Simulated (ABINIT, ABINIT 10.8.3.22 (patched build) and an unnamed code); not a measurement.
## NaF (Villiaumite): Bethe-Salpeter spectra with ABINIT

How far does the k mesh set the exciton binding of NaF (Villiaumite)?

Main program and level: ABINIT 10.8.3.22 (patched build) and the unnamed code; PBEsol and many-body steps on it, plane waves.

## Step 1: Starting point

The structure is cubic, space group Fm-3m (No. 225). Conventional cell: a = 4.640 Å, b = 4.640 Å, c = 4.640 Å, α = 90.00°, β = 90.00°, γ = 90.00°. Nearest to Na lie 6 F at 2.32 Å. F has 6 Na at 2.32 Å nearest. Farther neighbours and most contacts between anions are not listed.

As a file:

```cif
data_structure
_symmetry_space_group_name_H-M 'Fm-3m'
_symmetry_Int_Tables_number 225
_cell_length_a 4.6400
_cell_length_b 4.6400
_cell_length_c 4.6400
_cell_angle_alpha 90.000
_cell_angle_beta 90.000
_cell_angle_gamma 90.000
_cell_volume 99.90
loop_
_atom_site_label
_atom_site_type_symbol
_atom_site_symmetry_multiplicity
_atom_site_Wyckoff_symbol
_atom_site_fract_x
_atom_site_fract_y
_atom_site_fract_z
_atom_site_occupancy
Na1 Na 4 a 0.00000 0.00000 0.00000 1
F1 F 4 b 0.50000 0.00000 0.00000 1
```

The cell and positions come from the Crystallography Open Database and are kept as given unless a step says otherwise.

## Step 2: Empty states on the mesh, 4×4×4 mesh, 34 bands

This step: ABINIT 10.8.3.22 (patched build); DFT, PBEsol, plane waves, norm-conserving pseudopotentials.

The sums over transitions need many empty states on a uniform mesh; this step solves for them.

File run.abi:

```
acell 3*1.0 Angstrom
rprim 
  -0.000000000000 2.320000000000 2.320000000000
  2.320000000000 -0.000000000000 2.320000000000
  2.320000000000 2.320000000000 -0.000000000000
ntypat 2
znucl 11 9
natom 2
typat 1 2
xred 
  0.000000000000 0.000000000000 0.000000000000
  0.500000000000 0.500000000000 0.500000000000
pp_dirpath "pseudos"
pseudos "Na.upf, F.upf"
ecut 38
ngkpt 4 4 4
nshiftk 1
shiftk 0 0 0
kptopt 1
chksymbreak 0
iscf -2
irdden 1
istwfk *1
nband 34
nbdbuf 4
tolwfr 1e-09
nstep 60
prtvol 0
indata_prefix "in"
outdata_prefix "out"
tmpdata_prefix "tmp"
```

Run with:

```sh
> abinit run.abi > log
```

Numbers of over 12 decimals in the logs are rounded to 6 here.

The program printed:

```text
.Version 10.8.3.22 of ABINIT. v10.8.2 released Aug 2026.

 Symmetries : space group Fm -3 m (#225); Bravais cF (face-center cubic)
[... echo of the input left out ...]
== DATASET  1 ==================================================================
-   mpi_nproc: 1, omp_nthreads: -1 (-1 if OMP is not activated)

--- !DatasetInfo
iteration_state: {dtset: 1, }
dimensions: {natom: 2, nkpt: 8, mband: 34, nsppol: 1, nspinor: 1, nspden: 1, mpw: 1917, }
cutoff_energies: {ecut:  38.0, pawecutdg:  -1.0, }
[...]
0.92422    0.92422    1.18189    1.18189    1.18189    1.37193    1.71396    1.71396
   1.71396    1.75774    1.86203    1.86203    1.88699    1.88699    1.88699    2.19636
   2.19636    2.32144
 prteigrs : prtvol=0 or 1, do not print more k-points.

== END DATASET(S) ==============================================================
================================================================================

 -outvars: echo values of variables after computation  --------
            nband          34
             nkpt           8
          spgroup         225
 [... the other variables as echoed above ...]

 Calculation completed.
```

Elapsed: 13 s, on 1 MPI rank of Arm Neoverse N1, shared host; peak memory 0.06 GiB.

Numbers from this step:

| Quantity | Value |
| --- | --- |
| gap | 6.181 eV |
| k of the valence top | 0, 0, 0 |
| k of the conduction bottom | 0, 0, 0 |
| least direct gap | 6.181 eV |
| k points computed | 8 |
| lowest point of the top converged band, above the valence top | 50.4213 eV |

On this mesh the gap is 6.181 eV.

The density comes from a self-consistent run that is not shown.

## Step 3: Screening, 4×4×4 mesh, 30 bands, screening to 119.7 eV

The RPA dielectric matrix is built and inverted for each q.

This step: RPA screening on PBEsol, plane waves, norm-conserving pseudopotentials.

Changes to run.abi since step 2:

```diff
@@ -20,10 +20,11 @@
 chksymbreak 0
-iscf -2
-irdden 1
 istwfk *1
-nband 34
-nbdbuf 4
-tolwfr 1e-09
-nstep 60
-prtvol 0
+occopt 1
+irdwfk 1
+optdriver 3
+nband 30
+ecuteps 4.4
+inclvkb 2
+awtr 1
+symchi 1
 indata_prefix "in"
```

Run with:

```sh
> abinit run.abi > log
```

The program printed:

```text
.Version 10.8.3.22 of ABINIT. v10.8.2 released Aug 2026.

 Symmetries : space group Fm -3 m (#225); Bravais cF (face-center cubic)
[... echo of the input left out ...]
== DATASET  1 ==================================================================
-   mpi_nproc: 1, omp_nthreads: -1 (-1 if OMP is not activated)

--- !DatasetInfo
iteration_state: {dtset: 1, }
dimensions: {natom: 2, nkpt: 8, mband: 30, nsppol: 1, nspinor: 1, nspden: 1, mpw: 1917, }
cutoff_energies: {ecut:  38.0, pawecutdg:  -1.0, }
[...]
--------------------------------------------------------------------------------
[... chi0 elements left out ...]
 For q-point:  0.000010 0.000020 0.000030
  dielectric constant =   1.8112
  dielectric constant without local fields =   1.8861

  Average fulfillment of the sum rule on Im[epsilon] for q-point    1 :     26.13  [%]
[... wings left out ...]
  q-point number  2        q = ( 0.250000, 0.000000, 0.000000) [r.l.u.]
--------------------------------------------------------------------------------
[... chi0 elements left out ...]
  Average fulfillment of the sum rule on Im[epsilon] for q-point    2 :     42.41  [%]

 [... 6 further q-points ...]
```

Wall time 14 s (1 MPI rank); peak memory 0.12 GiB.

Numbers from this step:

```
ε∞ with local fields, on this mesh, along the program's q direction : 1.811
the same without local fields                                       : 1.886
plasma frequency                                                    : 29.72 eV
plane waves in the screening matrix                                 : 65
```

Local fields lower ε∞ by 4 %. On a Γ-centred mesh this coarse the value itself is usually too large, while a short band sum pulls it down.

## Step 4: Self-energy, 4×4×4 mesh, 30 bands, screening to 119.7 eV

The self-energy is evaluated for the states that the input lists, and the levels follow from it, in one-shot runs by the linearised quasiparticle equation.

This step: G0W0 on PBEsol, plane waves, norm-conserving pseudopotentials.

Changes to run.abi since step 3:

```diff
@@ -23,8 +23,15 @@
 irdwfk 1
-optdriver 3
+optdriver 4
 nband 30
+gwcalctyp 0
+ecutsigx 38
+symsigma 1
+nkptgw 1
+kptgw 
+  0.0000000000 0.0000000000 0.0000000000
+bdgw 
+  6 12
 ecuteps 4.4
-inclvkb 2
-awtr 1
-symchi 1
+irdscr 1
+ppmodel 1
 indata_prefix "in"
```

Run with:

```sh
> abinit run.abi > log
```

The program printed:

```text
.Version 10.8.3.22 of ABINIT. v10.8.2 released Aug 2026.

 Symmetries : space group Fm -3 m (#225); Bravais cF (face-center cubic)
[... echo of the input left out ...]
== DATASET  1 ==================================================================
-   mpi_nproc: 1, omp_nthreads: -1 (-1 if OMP is not activated)

--- !DatasetInfo
iteration_state: {dtset: 1, }
dimensions: {natom: 2, nkpt: 8, mband: 30, nsppol: 1, nspinor: 1, nspden: 1, mpw: 1917, }
cutoff_energies: {ecut:  38.0, pawecutdg:  -1.0, }
[...]
10  17.416  -7.362  -2.141  -2.801   0.902  -0.108  -5.179   2.183  19.599
       11  17.416  -7.362  -2.141  -2.801   0.902  -0.108  -5.179   2.183  19.599
       12  17.416  -7.362  -2.141  -2.801   0.902  -0.108  -5.179   2.183  19.599

== END DATASET(S) ==============================================================
================================================================================

 -outvars: echo values of variables after computation  --------
           etotal      0.0000000000E+00
            nband          30
             nkpt           8
          spgroup         225
 [... the other variables as echoed above ...]

 Calculation completed.
```

The job ended after 4.3 s (1 MPI rank; peak memory 0.14 GiB).

This step gave:

| Property | Result |
| --- | --- |
| G0W0 gap on the points computed | 10.49 eV |
| starting gap on the mesh | 6.181 eV |
| k of the valence top | 0, 0, 0 |
| k of the conduction bottom | 0, 0, 0 |
| least direct G0W0 gap on the computed points | 10.49 eV |

The gap on the mesh goes from 6.18 eV to 10.49 eV, a correction of +4.31 eV.

The gap opens by 4.305 eV; the next steps shift the empty bands rigidly by 4.305 eV.

## Step 5: Excitons

Light makes an electron and a hole together. The Bethe-Salpeter equation adds their screened attraction and their exchange, in a window of bands around the gap.

This step: Bethe-Salpeter equation on PBEsol with a scissors shift, plane waves, norm-conserving pseudopotentials.

Changes to run.abi since step 4:

```diff
@@ -23,15 +23,17 @@
 irdwfk 1
-optdriver 4
-nband 30
-gwcalctyp 0
-ecutsigx 38
-symsigma 1
-nkptgw 1
-kptgw 
-  0.0000000000 0.0000000000 0.0000000000
-bdgw 
-  6 12
-ecuteps 4.4
+optdriver 99
+bs_calctype 1
+mbpt_sciss 4.305 eV
+bs_loband 6
+nband 10
+bs_exchange_term 1
+bs_coulomb_term 11
+bs_coupling 0
+bs_algorithm 1
+bs_freq_mesh 0 16 0.1 eV
+zcut 0.15 eV
+ecuteps 4
+ecutwfn 19
+inclvkb 2
 irdscr 1
-ppmodel 1
 indata_prefix "in"
```

Run with:

```sh
> abinit run.abi > log
```

The program printed:

```text
.Version 10.8.3.22 of ABINIT. v10.8.2 released Aug 2026.

 Symmetries : space group Fm -3 m (#225); Bravais cF (face-center cubic)
[... echo of the input left out ...]
== DATASET  1 ==================================================================
-   mpi_nproc: 1, omp_nthreads: -1 (-1 if OMP is not activated)

--- !DatasetInfo
iteration_state: {dtset: 1, }
dimensions: {natom: 2, nkpt: 8, mband: 10, nsppol: 1, nspinor: 1, nspden: 1, mpw: 692, }
cutoff_energies: {ecut:  19.0, pawecutdg:  -1.0, }
electrons: {nelect:   1.60000000E+01, charge:   0.00000000E+00, occopt:   1.00000000E+00, tsmear:   1.00000000E-02, }

 Exciton: Calculation of dielectric properties by solving the Bethe-Salpeter equation
 in frequency domain and reciprocal space on a transitions basis set.
 Based on a program developed by L. Reining, V. Olevano, F. Sottile,
 S. Albrecht, and G. Onida. Incorporated in ABINIT by M. Giantomassi.

.Using double precision arithmetic ; gwpc =  8

[... cell and pseudopotentials left out ...]
--------------------------------------------------------------------------------

 ==== K-mesh for the wavefunctions ====
 Number of points in the irreducible wedge :     8
[... list of points left out ...]
 Together with 48 symmetry operations and time-reversal symmetry
 yields    64 points in the full Brillouin Zone.

 ==== Q-mesh for the screening function ====
 Number of points in the irreducible wedge :     8
[... list of points left out ...]
 Together with 48 symmetry operations and time-reversal symmetry
 yields    64 points in the full Brillouin Zone.

 vcoul_init : cutoff-mode = AUXILIARY_FUNCTION
 q-points for optical limit:   1
     1)      0.000010    0.000020    0.000030
 setmesh: FFT mesh size selected  =    18x   18x   18
          total number of points  =         5832

 ==== Fundamental parameters for the solution of the Bethe-Salpeter equation: ====
 Algorithm: Direct diagonalization.
 Dimension of the v, W matrices,  npweps  = 59
 Cutoff for the wavefunctions,    npwwfn  = 645
 Number of k-points in the IBZ,   nkibz   = 8
 Highest empty band included,     nband   = 10
 === Spin UP ===
 Number of resonant transitions          384
 Lowest occupied state                   6
 Highest occupied state                  8
 Lowest unoccupied state                 9
 Highest unoccupied state                10
 Minimum frequency [eV]           Emin    =   0.00
 Maximum frequency [eV]           Emax    =  16.00
 Frequency step [eV]              dE      =   0.10
 Lorentzian broadening [eV]       eta     =   0.15
 RPA L0 with KS energies and KS wavefunctions
 Scissors operator energy [eV] =          4.30
 Local fields effects (v term) included
 Excitonic effects (W term) included
 Full W_GG' included
 W is read from an external SCR file
 Resonant-only calculation (Hermitian case)

 Calculating epsilon_Macro(q-->0,w), along the following directions:
 q = (  0.805706  0.000000  0.000000) [r.l.u.]
 q = (  0.000000  0.805706  0.000000) [r.l.u.]
 q = (  0.000000  0.000000  0.805706) [r.l.u.]
 q = (  0.000000  0.697761  0.697761) [r.l.u.]
 q = (  0.697761  0.000000  0.697761) [r.l.u.]
 q = (  0.697761  0.697761  0.000000) [r.l.u.]
 Number of electrons calculated from density =   15.9567; Expected =   16.0000
 average of density, n =  0.094679
 r_s =    1.3611
 omega_plasma =   29.6812 [eV]

. Writing resonant excitonic Hamiltonian on file out_BSR; file size=   0.00 [Gb].
 Direct diagonalization of the resonant excitonic Hamiltonian, Matrix size= 384
. Using LAPACK sequential version.
 Excitonic eigenvalues in eV up to n=   32
   8.29837   8.30287   8.30470   9.78203   9.79405   9.79864  10.34085  10.35342
  10.35519  10.38624  10.40292  10.53795  10.54654  10.55540  10.69663  10.70017
  10.70053  10.71132  10.71306  11.11943  11.12229  11.12527  11.15173  11.15569
  11.16855  11.30203  11.30870  11.30952  11.32193  11.32240  11.32532  11.38592

 First excitonic eigenvalue=    8.30 [eV]
 Last  excitonic eigenvalue=   21.35 [eV]

 GW  direct gap      10.49  0.00 [eV]
 EXC direct gap       8.30  0.00 [eV]
 EXC binding energy   2.19  0.00 [eV]

 Excitonic eigenvalues up to the GW energy gap [eV]
  1 (  8.30  0.00)
  2 (  8.30  0.00)
  3 (  8.30  0.00)
  4 (  9.78  0.00)
  5 (  9.79  0.00)
  6 (  9.80  0.00)
  7 ( 10.34  0.00)
  8 ( 10.35  0.00)
  9 ( 10.36  0.00)
 10 ( 10.39  0.00)
 11 ( 10.40  0.00)

 Macroscopic dielectric function:
 omega [eV] <KS_RPA_nlf>  <GW_RPA_nlf>  <BSE>
   0.0000   1.5079   0.0000   1.3581   0.0000   1.4775   0.0000
   0.1000   1.5080   0.0002   1.3581   0.0001   1.4775   0.0001
   0.2000   1.5081   0.0003   1.3582   0.0001   1.4777   0.0003
   0.3000   1.5084   0.0005   1.3582   0.0002   1.4779   0.0004
   0.4000   1.5088   0.0007   1.3584   0.0002   1.4782   0.0005
   0.5000   1.5093   0.0008   1.3585   0.0003   1.4786   0.0007
   0.6000   1.5099   0.0010   1.3587   0.0003   1.4791   0.0008
   0.7000   1.5106   0.0011   1.3589   0.0004   1.4796   0.0009
   0.8000   1.5114   0.0013   1.3592   0.0004   1.4803   0.0011
   0.9000   1.5123   0.0015   1.3595   0.0005   1.4811   0.0012

 Writing KS-RPA macroscopic dielectric function without local fields to file: out_RPA_NLF_MDF
 Writing GW-RPA macroscopic dielectric function without local fields to file: out_GW_NLF_MDF
 Writing EXC Macroscopic dielectric function to file: out_EXC_MDF

== END DATASET(S) ==============================================================
================================================================================

 -outvars: echo values of variables after computation  --------
           etotal      0.0000000000E+00
            nband          10
             nkpt           8
          spgroup         225
 [... the other variables as echoed above ...]

 Calculation completed.
```

Run time: 12 s. Hardware: 1 MPI rank; peak memory 0.08 GiB.

This step gave:

```yaml
direct_gap_of_the_transition_levels: 10.49 eV
transitions_in_the_window: 384
first_strong_exciton_over_a_fiftieth_of_the_strongest_listed: 8.298 eV
lowest_state: 8.298 eV
binding_of_the_lowest_state_below_the_direct_gap: 2.188 eV
coulomb_term_of_one_mesh_cell: 1.931 eV
```

The binding is 1.1 times the screened Coulomb term of one mesh cell (1.93 eV), so it is not shown settled.

The lowest state lies at 8.298 eV, 2.188 eV under the direct gap.

Lines within 3 meV are set at the lowest of them, and the highest group, which the list may cut short, is left out. Lines of the exciton spectrum (strongest = 100):

| position (eV) | lines merged | oscillator strength, relative |
| --- | --- | --- |
| 8.298 | 1 | 53 |
| 8.303 | 2 | 100 |
| 9.782 | 1 | 46 |
| 9.794 | 1 | 43 |
| 9.799 | 1 | 43 |
| 10.341 | 1 | 0.0 |
| 10.353 | 2 | 0.0 |
| 10.386 | 1 | 0.1 |
| 10.403 | 1 | 0.1 |
| 10.538 | 1 | 0.0 |
| 10.546 | 1 | 0.0 |
| 10.555 | 1 | 0.0 |
| 10.697 | 1 | 0.0 |

The ε₂ has structure finer than the step of the table below, so its rows give means over 0.5 eV, whole bins alone (the curve runs from 0 to 15.9 eV). Peaks (eV: height): BSE 8.30: 4.20, 9.80: 3.64, 12.60: 2.17, 14.00: 1.18, 15.70: 1.55; no electron-hole interaction 10.50: 0.949, 12.50: 2.64, 13.10: 1.73, 15.10: 1.88; Kohn-Sham, no shift 8.20: 2.60, 8.80: 1.74, 10.80: 1.90, 11.70: 2.22, 13.60: 2.32, 14.30: 1.35, 15.10: 1.53.

Mean over the three Cartesian directions of q; broadening 0.15 eV; transition window only. Limits: finite bands, cutoff and mesh; coarse k mesh; exciton not shown settled in the k mesh. The ε₂ by photon energy; means over each step:

| photon energy (eV) | BSE | no electron-hole interaction | Kohn-Sham, no shift |
| --- | --- | --- | --- |
| 0.5 | 6.7e-4 | 2.8e-4 | 8.2e-4 |
| 1.0 | 0.00135 | 5.2e-4 | 0.00166 |
| 1.5 | 0.00209 | 7.7e-4 | 0.0026 |
| 2.0 | 0.00291 | 0.00106 | 0.00364 |
| 2.5 | 0.00382 | 0.00136 | 0.00492 |
| 3.0 | 0.00495 | 0.00167 | 0.00651 |
| 3.5 | 0.00630 | 0.00204 | 0.00865 |
| 4.0 | 0.00800 | 0.00244 | 0.0118 |
| 4.5 | 0.0103 | 0.0029 | 0.0170 |
| 5.0 | 0.0134 | 0.00342 | 0.0279 |
| 5.5 | 0.0181 | 0.00404 | 0.0672 |
| 6.0 | 0.0257 | 0.00481 | 0.474 |
| 6.5 | 0.0396 | 0.00575 | 0.294 |
| 7.0 | 0.0710 | 0.00697 | 0.100 |
| 7.5 | 0.178 | 0.00862 | 0.196 |
| 8.0 | 1.29 | 0.0109 | 1.40 |
| 8.5 | 1.97 | 0.0146 | 1.15 |
| 9.0 | 0.364 | 0.0212 | 0.958 |
| 9.5 | 1.23 | 0.0375 | 0.243 |
| 10.0 | 1.66 | 0.129 | 0.282 |
| 10.5 | 0.230 | 0.590 | 1.22 |
| 11.0 | 0.144 | 0.141 | 1.21 |
| 11.5 | 0.310 | 0.113 | 1.39 |
| 12.0 | 0.248 | 0.383 | 1.17 |
| 12.5 | 1.27 | 1.71 | 0.359 |
| 13.0 | 0.697 | 1.17 | 0.538 |
| 13.5 | 0.593 | 0.495 | 1.87 |
| 14.0 | 0.950 | 0.215 | 1.06 |
| 14.5 | 0.676 | 0.555 | 0.791 |
| 15.0 | 0.710 | 1.54 | 1.15 |
| 15.5 | 1.32 | 0.844 | 0.378 |

## Step 6: Triplet (no exchange term)

Changes to run.abi since step 5:

```diff
@@ -28,3 +28,3 @@
 nband 10
-bs_exchange_term 1
+bs_exchange_term 0
 bs_coulomb_term 11
@@ -32,3 +32,3 @@
 bs_algorithm 1
-bs_freq_mesh 0 16 0.1 eV
+bs_freq_mesh 0 14 0.1 eV
 zcut 0.15 eV
```

Run with:

```sh
> abinit run.abi > log
```

The program printed:

```text
.Version 10.8.3.22 of ABINIT. v10.8.2 released Aug 2026.

 Symmetries : space group Fm -3 m (#225); Bravais cF (face-center cubic)
[... echo of the input left out ...]
== DATASET  1 ==================================================================
-   mpi_nproc: 1, omp_nthreads: -1 (-1 if OMP is not activated)

--- !DatasetInfo
iteration_state: {dtset: 1, }
dimensions: {natom: 2, nkpt: 8, mband: 10, nsppol: 1, nspinor: 1, nspden: 1, mpw: 692, }
cutoff_energies: {ecut:  19.0, pawecutdg:  -1.0, }
electrons: {nelect:   1.60000000E+01, charge:   0.00000000E+00, occopt:   1.00000000E+00, tsmear:   1.00000000E-02, }

 Exciton: Calculation of dielectric properties by solving the Bethe-Salpeter equation
 in frequency domain and reciprocal space on a transitions basis set.
 Based on a program developed by L. Reining, V. Olevano, F. Sottile,
 S. Albrecht, and G. Onida. Incorporated in ABINIT by M. Giantomassi.

.Using double precision arithmetic ; gwpc =  8

[... cell and pseudopotentials left out ...]
--------------------------------------------------------------------------------

 ==== K-mesh for the wavefunctions ====
 Number of points in the irreducible wedge :     8
[... list of points left out ...]
 Together with 48 symmetry operations and time-reversal symmetry
 yields    64 points in the full Brillouin Zone.

 ==== Q-mesh for the screening function ====
 Number of points in the irreducible wedge :     8
[... list of points left out ...]
 Together with 48 symmetry operations and time-reversal symmetry
 yields    64 points in the full Brillouin Zone.

 vcoul_init : cutoff-mode = AUXILIARY_FUNCTION
 q-points for optical limit:   1
     1)      0.000010    0.000020    0.000030
 setmesh: FFT mesh size selected  =    18x   18x   18
[...]
average of density, n =  0.094679
 r_s =    1.3611
 omega_plasma =   29.6812 [eV]

. Writing resonant excitonic Hamiltonian on file out_BSR; file size=   0.00 [Gb].
 Direct diagonalization of the resonant excitonic Hamiltonian, Matrix size= 384
. Using LAPACK sequential version.
 Excitonic eigenvalues in eV up to n=   32
   8.24165   8.24750   8.24956   9.71416   9.72788   9.73234  10.34080  10.34928
  10.35134  10.37422  10.39262  10.51755  10.52740  10.53650  10.69621  10.69981
  10.70016  10.71128  10.71302  10.88602  11.10967  11.11276  11.11607  11.14254
  11.14678  11.16164  11.30201  11.30864  11.30947  11.32187  11.32234  11.32526

 First excitonic eigenvalue=    8.24 [eV]
 Last  excitonic eigenvalue=   21.35 [eV]

 GW  direct gap      10.49  0.00 [eV]
 EXC direct gap       8.24  0.00 [eV]
 EXC binding energy   2.24  0.00 [eV]

 Excitonic eigenvalues up to the GW energy gap [eV]
  1 (  8.24  0.00)
  2 (  8.25  0.00)
  3 (  8.25  0.00)
[...]
10 ( 10.37  0.00)
 11 ( 10.39  0.00)

 Macroscopic dielectric function:
 omega [eV] <KS_RPA_nlf>  <GW_RPA_nlf>  <BSE>
   0.0000   1.5079   0.0000   1.3581   0.0000   1.4843   0.0000
   0.1000   1.5080   0.0002   1.3581   0.0001   1.4844   0.0001
   0.2000   1.5081   0.0003   1.3582   0.0001   1.4845   0.0003
[...]
0.8000   1.5114   0.0013   1.3592   0.0004   1.4873   0.0011
   0.9000   1.5123   0.0015   1.3595   0.0005   1.4881   0.0013

 Writing KS-RPA macroscopic dielectric function without local fields to file: out_RPA_NLF_MDF
 Writing GW-RPA macroscopic dielectric function without local fields to file: out_GW_NLF_MDF
 Writing EXC Macroscopic dielectric function to file: out_EXC_MDF

== END DATASET(S) ==============================================================
================================================================================

 -outvars: echo values of variables after computation  --------
           etotal      0.0000000000E+00
            nband          10
             nkpt           8
          spgroup         225
 [... the other variables as echoed above ...]

 Calculation completed.
```

Wall time 11 s (1 MPI rank); peak memory 0.08 GiB.

The lowest triplet lies at 8.242 eV; without spin-orbit coupling triplets are dark, so no spectrum is read.

(Continued in part 2 of 3.)

[Paths, hosts, dates, memory and timing lines, banners, echoed tables and standing remarks are left out of the program output.]

[Logs are printed without paths, hosts, clocks, repeated set-up lines and the standing remarks that a program may print on its own settings, such as how far it seeks lower states.]

[Runs of the session that timed out or met a known fault of the program may be left out.]

[Hosts, paths, dates, database ids (printed as entryN), source tags and the programs' standing remarks are cut or masked in the printed files.]

[G0W0 gaps are taken among the corrected bands and points alone; a level outside them can change the order at an edge.]

[Where the unnamed code stands beside ABINIT at settings called matched, ABINIT's density can come from a denser mesh and the files from another edition; pairs whose starting gaps differed by over 0.03 eV were left out, so agreement reads better than it is.]
